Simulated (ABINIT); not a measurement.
# Beyond one shot: CaF2 (Fluorite), part 2 of 4

Wanted: G0W0 and self-consistent gaps of CaF2 (Fluorite), with the cost of the cycles.

ABINIT 10.8.3; PBE and many-body steps on it, plane waves. Known limits of the many-body steps: not at the basis limit; coarse k mesh.

So far. Step 4 (G0W0): The gap on the mesh goes from 7.33 eV to 10.24 eV, a correction of +2.90 eV. Step 5 (Self-consistent COHSEX, cycle 1): Against G0W0 in ABINIT (4×4×4 mesh, 78 bands, screening to 136.1 eV, Godby-Needs plasmon pole), the gap moves by +1.445 eV.

## Step 6: Screening, 4×4×4 mesh, 78 bands, screening to 136.1 eV

This step: RPA screening on PBE, plane waves, norm-conserving pseudopotentials.

run.abi

```
acell 3*1.0 Angstrom
rprim 
  0.000000000000 2.731000000000 2.731000000000
  2.731000000000 0.000000000000 2.731000000000
  2.731000000000 2.731000000000 -0.000000000000
ntypat 2
znucl 20 9
natom 3
typat 1 2 2
xred 
  0.000000000000 0.000000000000 0.000000000000
  0.250000000000 0.250000000000 0.250000000000
  0.750000000000 0.750000000000 0.750000000000
pp_dirpath "pseudos"
pseudos "Ca.upf, F.upf"
ecut 36
ngkpt 4 4 4
nshiftk 1
shiftk 0 0 0
kptopt 1
chksymbreak 0
istwfk *1
occopt 1
irdwfk 1
optdriver 3
nband 78
ecuteps 5
inclvkb 2
awtr 1
symchi 1
gwcalctyp 27
nfreqre 1
nfreqim 0
mbpt_sciss 5.321 eV
nqptdm 1
qptdm 
  0 0 0
indata_prefix "in"
outdata_prefix "out"
tmpdata_prefix "tmp"
```

Started as:

```bash
> OMP_NUM_THREADS=1 mpirun -n 4 abinit run.abi > log
```

The program printed:

```text
.Version 10.8.3 of ABINIT. v10.8.2 released Aug 2026.

 Symmetries : space group Fm -3 m (#225); Bravais cF (face-center cubic)
[... echo of the input left out ...]
== DATASET  1 ==================================================================
-   mpi_nproc: 4, omp_nthreads: 1 (-1 if OMP is not activated)

--- !DatasetInfo
iteration_state: {dtset: 1, }
dimensions: {natom: 3, nkpt: 8, mband: 78, nsppol: 1, nspinor: 1, nspden: 1, mpw: 2874, }
cutoff_energies: {ecut:  36.0, pawecutdg:  -1.0, }
electrons: {nelect:   2.40000000E+01, charge:   0.00000000E+00, occopt:   1.00000000E+00, tsmear:   1.00000000E-02, }

 SCREENING: Calculation of the susceptibility and dielectric matrices

 Based on a program developped by R.W. Godby, V. Olevano, G. Onida, and L. Reining.
 Incorporated in ABINIT by V. Olevano, G.-M. Rignanese, and M. Torrent.
.Using double precision arithmetic ; gwpc =  8

[... cell and pseudopotentials left out ...]
--------------------------------------------------------------------------------

 ==== K-mesh for the wavefunctions ====
 Number of points in the irreducible wedge :     8
[... list of points left out ...]
 Together with 48 symmetry operations and time-reversal symmetry
 yields    64 points in the full Brillouin Zone.

 ==== Q-mesh for the screening function ====
 Number of points in the irreducible wedge :     8
[... list of points left out ...]
 Together with 48 symmetry operations and time-reversal symmetry
 yields    64 points in the full Brillouin Zone.

 setmesh: FFT mesh size selected  =    27x   27x   27
          total number of points  =        19683

 vcoul_init : cutoff-mode = AUXILIARY_FUNCTION
 q-points for optical limit:   1
     1)      0.000010    0.000020    0.000030

 Dielectric matrix will be calculated only for some
 selected q points provided by the user through the input variables
 nqptdm and qptdm

- screening: taking advantage of time-reversal symmetry
- Maximum band index for partially occupied states nbvw = 12
- Remaining bands to be divided among processors   nbcw = 66
- Number of bands treated by each node ~16

 rdqps: reading QP wavefunctions of the previous step
        looking for file in_QPS
 file not found, 1st iteration initialized with KS eigenelements

 screening : performing a first self-consistency
 update of the energies in W by a scissor operator
 applying a scissor operator of [eV] :   5.321

 Number of electrons calculated from density =   24.0000; Expected =   24.0000
 average of density, n =  0.087301
 r_s =    1.3984
 omega_plasma =   28.5013 [eV]

 calculating chi0 at frequencies [eV] :
  1    0.000000E+00    0.000000E+00

--------------------------------------------------------------------------------
  q-point number  1        q = ( 0.000000, 0.000000, 0.000000) [r.l.u.]
--------------------------------------------------------------------------------
[... chi0 elements left out ...]
 For q-point:  0.000010 0.000020 0.000030
  dielectric constant =   1.8805
  dielectric constant without local fields =   2.0016

  Average fulfillment of the sum rule on Im[epsilon] for q-point    1 :     62.20  [%]
[... wings left out ...]
== END DATASET(S) ==============================================================
================================================================================

 -outvars: echo values of variables after computation  --------
           etotal      0.0000000000E+00
            nband          78
             nkpt           8
          spgroup         225
 [... the other variables as echoed above ...]

 Calculation completed.
```

The job ended after 4.6 s (4 MPI ranks of Arm Neoverse V1, shared host; peak memory 0.48 GiB).

Numbers from this step:

| Property | Result |
| --- | --- |
| ε∞ with local fields, on this mesh, along the program's q direction | 1.881 |
| the same without local fields | 2.002 |
| plasma frequency | 28.50 eV |
| plane waves in the screening matrix | 137 |

This screening uses the functional's bands under a rigid shift, the mean opening of the cycle before.

## Step 7: Screening, 4×4×4 mesh, 78 bands, screening to 136.1 eV

This step: RPA screening on PBE from quasiparticle energies and orbitals, plane waves, norm-conserving pseudopotentials.

run.abi: that of step 6 with these lines changed.

```diff
@@ -33,6 +33,12 @@
 nfreqim 0
-mbpt_sciss 5.321 eV
-nqptdm 1
+irdqps 1
+nqptdm 7
 qptdm 
-  0 0 0
+  0.2500000000 0.0000000000 0.0000000000
+  0.5000000000 0.0000000000 0.0000000000
+  0.2500000000 0.2500000000 0.0000000000
+  0.5000000000 0.2500000000 0.0000000000
+  -0.2500000000 0.2500000000 0.0000000000
+  0.5000000000 0.5000000000 0.0000000000
+  -0.2500000000 0.5000000000 0.2500000000
 indata_prefix "in"
```

mrgscr.stdin

```
2
merged
q0_SCR
out_SCR
1
```

Started as:

```bash
> OMP_NUM_THREADS=1 mpirun -n 4 abinit run.abi > log; mrgscr < mrgscr.stdin
```

The program printed:

```text
.Version 10.8.3 of ABINIT. v10.8.2 released Aug 2026.

 Symmetries : space group Fm -3 m (#225); Bravais cF (face-center cubic)
[... echo of the input left out ...]
== DATASET  1 ==================================================================
-   mpi_nproc: 4, omp_nthreads: 1 (-1 if OMP is not activated)

--- !DatasetInfo
iteration_state: {dtset: 1, }
dimensions: {natom: 3, nkpt: 8, mband: 78, nsppol: 1, nspinor: 1, nspden: 1, mpw: 2874, }
cutoff_energies: {ecut:  36.0, pawecutdg:  -1.0, }
[...]
q-point number  1        q = ( 0.250000, 0.000000, 0.000000) [r.l.u.]
--------------------------------------------------------------------------------
[... chi0 elements left out ...]
  Average fulfillment of the sum rule on Im[epsilon] for q-point    2 :     75.05  [%]

--------------------------------------------------------------------------------
  q-point number  2        q = ( 0.500000, 0.000000, 0.000000) [r.l.u.]
--------------------------------------------------------------------------------
[... chi0 elements left out ...]
  Average fulfillment of the sum rule on Im[epsilon] for q-point    3 :     68.10  [%]

 [... 5 further q-points ...]
```

Wall time 13 s (4 MPI ranks); peak memory 0.6 GiB; 51 s of CPU time.

Numbers from this step:

```
plasma frequency                    : 28.50 eV
plane waves in the screening matrix : 137
```

This screening reads the quasiparticle levels of the cycle before.

## Step 8: Self-consistent COHSEX, cycle 2

The corrected levels of the last cycle go back in.

This step: self-consistent COHSEX on PBE, plane waves, norm-conserving pseudopotentials.

run.abi: that of step 7 with these lines changed.

```diff
@@ -24,14 +24,10 @@
 irdwfk 1
-optdriver 3
+optdriver 4
 nband 78
-ecuteps 5
-inclvkb 2
-awtr 1
-symchi 1
 gwcalctyp 27
-nfreqre 1
-nfreqim 0
-irdqps 1
-nqptdm 7
-qptdm 
+ecutsigx 36
+symsigma 0
+nkptgw 8
+kptgw 
+  0.0000000000 0.0000000000 0.0000000000
   0.2500000000 0.0000000000 0.0000000000
@@ -43,2 +39,15 @@
   -0.2500000000 0.5000000000 0.2500000000
+bdgw 
+  7 18
+  7 18
+  7 18
+  7 18
+  7 18
+  7 18
+  7 18
+  7 18
+ecuteps 5
+irdscr 1
+irdqps 1
+rhoqpmix 0.3
 indata_prefix "in"
```

Started as:

```bash
> OMP_NUM_THREADS=1 mpirun -n 4 abinit run.abi > log
```

The program printed:

```text
.Version 10.8.3 of ABINIT. v10.8.2 released Aug 2026.

 Symmetries : space group Fm -3 m (#225); Bravais cF (face-center cubic)
[... echo of the input left out ...]
== DATASET  1 ==================================================================
-   mpi_nproc: 4, omp_nthreads: 1 (-1 if OMP is not activated)

--- !DatasetInfo
iteration_state: {dtset: 1, }
dimensions: {natom: 3, nkpt: 8, mband: 78, nsppol: 1, nspinor: 1, nspden: 1, mpw: 2874, }
cutoff_energies: {ecut:  36.0, pawecutdg:  -1.0, }
[...]
.  kptgw no:  3; Maximum DeltaE = (  -0.474  -0.000) for band index: 12
[...]
.  kptgw no:  7; Maximum DeltaE = (  -0.470   0.000) for band index:  9
.  kptgw no:  8; Maximum DeltaE = (  -0.468  -0.000) for band index: 11

== END DATASET(S) ==============================================================
================================================================================

 -outvars: echo values of variables after computation  --------
           etotal      0.0000000000E+00
            nband          78
             nkpt           8
          spgroup         225
 [... the other variables as echoed above ...]

 Calculation completed.
```

Elapsed: 34 s, on 4 MPI ranks; peak memory 0.92 GiB.

This step gave:

```yaml
quasiparticle_gap_on_the_mesh: 12.66 eV
gap_of_the_density_functional_on_the_mesh: 7.332 eV
k_of_the_valence_top: 0.5, 0.5, 0
k_of_the_conduction_bottom: 0, 0, 0
least_direct_quasiparticle_gap_on_the_computed_points: 12.98 eV
```

Against the cycle before, the gap moves by +0.980 eV.

## Step 9: Screening, 4×4×4 mesh, 78 bands, screening to 136.1 eV

This step: RPA screening on PBE, plane waves, norm-conserving pseudopotentials.

run.abi

```
acell 3*1.0 Angstrom
rprim 
  0.000000000000 2.731000000000 2.731000000000
  2.731000000000 0.000000000000 2.731000000000
  2.731000000000 2.731000000000 -0.000000000000
ntypat 2
znucl 20 9
natom 3
typat 1 2 2
xred 
  0.000000000000 0.000000000000 0.000000000000
  0.250000000000 0.250000000000 0.250000000000
  0.750000000000 0.750000000000 0.750000000000
pp_dirpath "pseudos"
pseudos "Ca.upf, F.upf"
ecut 36
ngkpt 4 4 4
nshiftk 1
shiftk 0 0 0
kptopt 1
chksymbreak 0
istwfk *1
occopt 1
irdwfk 1
optdriver 3
nband 78
ecuteps 5
inclvkb 2
awtr 1
symchi 1
gwcalctyp 27
nfreqre 1
nfreqim 0
mbpt_sciss 6.311 eV
nqptdm 1
qptdm 
  0 0 0
indata_prefix "in"
outdata_prefix "out"
tmpdata_prefix "tmp"
```

The program printed:

```text
.Version 10.8.3 of ABINIT. v10.8.2 released Aug 2026.

 Symmetries : space group Fm -3 m (#225); Bravais cF (face-center cubic)
[... echo of the input left out ...]
== DATASET  1 ==================================================================
-   mpi_nproc: 4, omp_nthreads: 1 (-1 if OMP is not activated)

--- !DatasetInfo
iteration_state: {dtset: 1, }
dimensions: {natom: 3, nkpt: 8, mband: 78, nsppol: 1, nspinor: 1, nspden: 1, mpw: 2874, }
cutoff_energies: {ecut:  36.0, pawecutdg:  -1.0, }
[...]
[... chi0 elements left out ...]
 For q-point:  0.000010 0.000020 0.000030
  dielectric constant =   1.8429
  dielectric constant without local fields =   1.9571

  Average fulfillment of the sum rule on Im[epsilon] for q-point    1 :     63.56  [%]
[... wings left out ...]
== END DATASET(S) ==============================================================
================================================================================

 -outvars: echo values of variables after computation  --------
           etotal      0.0000000000E+00
            nband          78
             nkpt           8
          spgroup         225
 [... the other variables as echoed above ...]

 Calculation completed.
```

Run time: 4.6 s. Hardware: 4 MPI ranks; peak memory 0.49 GiB; 18 s of CPU time.

Numbers from this step:

* ε∞ with local fields, on this mesh, along the program's q direction: 1.843
* the same without local fields: 1.957
* plasma frequency: 28.50 eV
* plane waves in the screening matrix: 137

This screening uses the functional's bands under a rigid shift, the mean opening of the cycle before.

## Step 10: Screening, 4×4×4 mesh, 78 bands, screening to 136.1 eV

This step: RPA screening on PBE from quasiparticle energies and orbitals, plane waves, norm-conserving pseudopotentials.

run.abi: that of step 9 with these lines changed.

```diff
@@ -33,6 +33,12 @@
 nfreqim 0
-mbpt_sciss 6.311 eV
-nqptdm 1
+irdqps 1
+nqptdm 7
 qptdm 
-  0 0 0
+  0.2500000000 0.0000000000 0.0000000000
+  0.5000000000 0.0000000000 0.0000000000
+  0.2500000000 0.2500000000 0.0000000000
+  0.5000000000 0.2500000000 0.0000000000
+  -0.2500000000 0.2500000000 0.0000000000
+  0.5000000000 0.5000000000 0.0000000000
+  -0.2500000000 0.5000000000 0.2500000000
 indata_prefix "in"
```

mrgscr.stdin is that of step 7.

Started as:

```bash
> OMP_NUM_THREADS=1 mpirun -n 4 abinit run.abi > log; mrgscr < mrgscr.stdin
```

The program printed:

```text
.Version 10.8.3 of ABINIT. v10.8.2 released Aug 2026.

 Symmetries : space group Fm -3 m (#225); Bravais cF (face-center cubic)
[... echo of the input left out ...]
== DATASET  1 ==================================================================
-   mpi_nproc: 4, omp_nthreads: 1 (-1 if OMP is not activated)

--- !DatasetInfo
iteration_state: {dtset: 1, }
dimensions: {natom: 3, nkpt: 8, mband: 78, nsppol: 1, nspinor: 1, nspden: 1, mpw: 2874, }
cutoff_energies: {ecut:  36.0, pawecutdg:  -1.0, }
[...]
q-point number  1        q = ( 0.250000, 0.000000, 0.000000) [r.l.u.]
--------------------------------------------------------------------------------
[... chi0 elements left out ...]
  Average fulfillment of the sum rule on Im[epsilon] for q-point    2 :     75.85  [%]

--------------------------------------------------------------------------------
  q-point number  2        q = ( 0.500000, 0.000000, 0.000000) [r.l.u.]
--------------------------------------------------------------------------------
[... chi0 elements left out ...]
  Average fulfillment of the sum rule on Im[epsilon] for q-point    3 :     68.69  [%]

 [... 5 further q-points ...]
```

Wall time 13 s (4 MPI ranks); peak memory 0.6 GiB.

This step gave:

* plasma frequency: 28.50 eV
* plane waves in the screening matrix: 137

This screening reads the quasiparticle levels of the cycle before.

## Step 11: Self-consistent COHSEX, cycle 3

This step: self-consistent COHSEX on PBE, plane waves, norm-conserving pseudopotentials.

run.abi: that of step 10 with these lines changed.

```diff
@@ -24,14 +24,10 @@
 irdwfk 1
-optdriver 3
+optdriver 4
 nband 78
-ecuteps 5
-inclvkb 2
-awtr 1
-symchi 1
 gwcalctyp 27
-nfreqre 1
-nfreqim 0
-irdqps 1
-nqptdm 7
-qptdm 
+ecutsigx 36
+symsigma 0
+nkptgw 8
+kptgw 
+  0.0000000000 0.0000000000 0.0000000000
   0.2500000000 0.0000000000 0.0000000000
@@ -43,2 +39,15 @@
   -0.2500000000 0.5000000000 0.2500000000
+bdgw 
+  7 18
+  7 18
+  7 18
+  7 18
+  7 18
+  7 18
+  7 18
+  7 18
+ecuteps 5
+irdscr 1
+irdqps 1
+rhoqpmix 0.3
 indata_prefix "in"
```

Started as:

```bash
> OMP_NUM_THREADS=1 mpirun -n 4 abinit run.abi > log
```

The program printed:

```text
.Version 10.8.3 of ABINIT. v10.8.2 released Aug 2026.

 Symmetries : space group Fm -3 m (#225); Bravais cF (face-center cubic)
[... echo of the input left out ...]
== DATASET  1 ==================================================================
-   mpi_nproc: 4, omp_nthreads: 1 (-1 if OMP is not activated)

--- !DatasetInfo
iteration_state: {dtset: 1, }
dimensions: {natom: 3, nkpt: 8, mband: 78, nsppol: 1, nspinor: 1, nspden: 1, mpw: 2874, }
cutoff_energies: {ecut:  36.0, pawecutdg:  -1.0, }
[...]
.  kptgw no:  3; Maximum DeltaE = (  -0.027   0.000) for band index:  7
[...]
.  kptgw no:  7; Maximum DeltaE = (  -0.027  -0.000) for band index: 12
.  kptgw no:  8; Maximum DeltaE = (  -0.034  -0.000) for band index:  7

== END DATASET(S) ==============================================================
================================================================================

 -outvars: echo values of variables after computation  --------
           etotal      0.0000000000E+00
            nband          78
             nkpt           8
          spgroup         225
 [... the other variables as echoed above ...]

 Calculation completed.
```

Run time: 34 s. Hardware: 4 MPI ranks; peak memory 0.92 GiB; 2.3 min of CPU time.

Numbers from this step:

- quasiparticle gap on the mesh: 12.80 eV
- gap of the density functional on the mesh: 7.332 eV
- k of the valence top: 0.5, 0.5, 0
- k of the conduction bottom: 0, 0, 0
- least direct quasiparticle gap on the computed points: 13.12 eV

Against the cycle before, the gap moves by +0.137 eV.

## Step 12: Screening, 4×4×4 mesh, 78 bands, screening to 136.1 eV

This step: RPA screening on PBE, plane waves, norm-conserving pseudopotentials.

run.abi

```
acell 3*1.0 Angstrom
rprim 
  0.000000000000 2.731000000000 2.731000000000
  2.731000000000 0.000000000000 2.731000000000
  2.731000000000 2.731000000000 -0.000000000000
ntypat 2
znucl 20 9
natom 3
typat 1 2 2
xred 
  0.000000000000 0.000000000000 0.000000000000
  0.250000000000 0.250000000000 0.250000000000
  0.750000000000 0.750000000000 0.750000000000
pp_dirpath "pseudos"
pseudos "Ca.upf, F.upf"
ecut 36
ngkpt 4 4 4
nshiftk 1
shiftk 0 0 0
kptopt 1
chksymbreak 0
istwfk *1
occopt 1
irdwfk 1
optdriver 3
nband 78
ecuteps 5
inclvkb 2
awtr 1
symchi 1
gwcalctyp 27
nfreqre 1
nfreqim 0
mbpt_sciss 6.440 eV
nqptdm 1
qptdm 
  0 0 0
indata_prefix "in"
outdata_prefix "out"
tmpdata_prefix "tmp"
```

The program printed:

```text
.Version 10.8.3 of ABINIT. v10.8.2 released Aug 2026.

 Symmetries : space group Fm -3 m (#225); Bravais cF (face-center cubic)
[... echo of the input left out ...]
== DATASET  1 ==================================================================
-   mpi_nproc: 4, omp_nthreads: 1 (-1 if OMP is not activated)

--- !DatasetInfo
iteration_state: {dtset: 1, }
dimensions: {natom: 3, nkpt: 8, mband: 78, nsppol: 1, nspinor: 1, nspden: 1, mpw: 2874, }
cutoff_energies: {ecut:  36.0, pawecutdg:  -1.0, }
[...]
[... chi0 elements left out ...]
 For q-point:  0.000010 0.000020 0.000030
  dielectric constant =   1.8383
  dielectric constant without local fields =   1.9516

  Average fulfillment of the sum rule on Im[epsilon] for q-point    1 :     63.74  [%]
[... wings left out ...]
== END DATASET(S) ==============================================================
================================================================================

 -outvars: echo values of variables after computation  --------
           etotal      0.0000000000E+00
            nband          78
             nkpt           8
          spgroup         225
 [... the other variables as echoed above ...]

 Calculation completed.
```

Elapsed: 4.6 s, on 4 MPI ranks; peak memory 0.5 GiB; 18 s of CPU time.

This step gave:

```yaml
eps_infinity_with_local_fields_on_this_mesh_along_the_program_s_q_direction: 1.838
the_same_without_local_fields: 1.952
plasma_frequency: 28.50 eV
plane_waves_in_the_screening_matrix: 137
```

This screening uses the functional's bands under a rigid shift, the mean opening of the cycle before.

## Step 13: Screening, 4×4×4 mesh, 78 bands, screening to 136.1 eV

This step: RPA screening on PBE from quasiparticle energies and orbitals, plane waves, norm-conserving pseudopotentials.

run.abi: that of step 12 with these lines changed.

```diff
@@ -33,6 +33,12 @@
 nfreqim 0
-mbpt_sciss 6.440 eV
-nqptdm 1
+irdqps 1
+nqptdm 7
 qptdm 
-  0 0 0
+  0.2500000000 0.0000000000 0.0000000000
+  0.5000000000 0.0000000000 0.0000000000
+  0.2500000000 0.2500000000 0.0000000000
+  0.5000000000 0.2500000000 0.0000000000
+  -0.2500000000 0.2500000000 0.0000000000
+  0.5000000000 0.5000000000 0.0000000000
+  -0.2500000000 0.5000000000 0.2500000000
 indata_prefix "in"
```

mrgscr.stdin is that of step 10.

Started as:

```bash
> OMP_NUM_THREADS=1 mpirun -n 4 abinit run.abi > log; mrgscr < mrgscr.stdin
```

The program printed:

```text
.Version 10.8.3 of ABINIT. v10.8.2 released Aug 2026.

 Symmetries : space group Fm -3 m (#225); Bravais cF (face-center cubic)
[... echo of the input left out ...]
== DATASET  1 ==================================================================
-   mpi_nproc: 4, omp_nthreads: 1 (-1 if OMP is not activated)

--- !DatasetInfo
iteration_state: {dtset: 1, }
dimensions: {natom: 3, nkpt: 8, mband: 78, nsppol: 1, nspinor: 1, nspden: 1, mpw: 2874, }
cutoff_energies: {ecut:  36.0, pawecutdg:  -1.0, }
[...]
q-point number  1        q = ( 0.250000, 0.000000, 0.000000) [r.l.u.]
--------------------------------------------------------------------------------
[... chi0 elements left out ...]
  Average fulfillment of the sum rule on Im[epsilon] for q-point    2 :     75.90  [%]

--------------------------------------------------------------------------------
  q-point number  2        q = ( 0.500000, 0.000000, 0.000000) [r.l.u.]
--------------------------------------------------------------------------------
[... chi0 elements left out ...]
  Average fulfillment of the sum rule on Im[epsilon] for q-point    3 :     68.72  [%]

 [... 5 further q-points ...]
```

Elapsed: 13 s, on 4 MPI ranks; peak memory 0.6 GiB; 50 s of CPU time.

Numbers from this step:

```yaml
plasma_frequency: 28.50 eV
plane_waves_in_the_screening_matrix: 137
```

This screening reads the quasiparticle levels of the cycle before.

(Part 2 of 4 ends here.)

[Paths, hosts, dates, memory and timing lines, banners, echoed tables and standing remarks are left out of the program output.]

[Logs are printed without paths, hosts, clocks, repeated set-up lines and the standing remarks that a program may print on its own settings, such as how far it seeks lower states.]

[Runs of the session that timed out or met a known fault of the program may be left out.]

[Hosts, paths, dates, database ids (printed as entryN), source tags and the programs' standing remarks are cut or masked in the printed files.]

[G0W0 gaps are taken among the corrected bands and points alone; a level outside them can change the order at an edge.]

[Where the unnamed code stands beside ABINIT at settings called matched, ABINIT's density can come from a denser mesh and the files from another edition; pairs whose starting gaps differed by over 0.03 eV were left out, so agreement reads better than it is.]
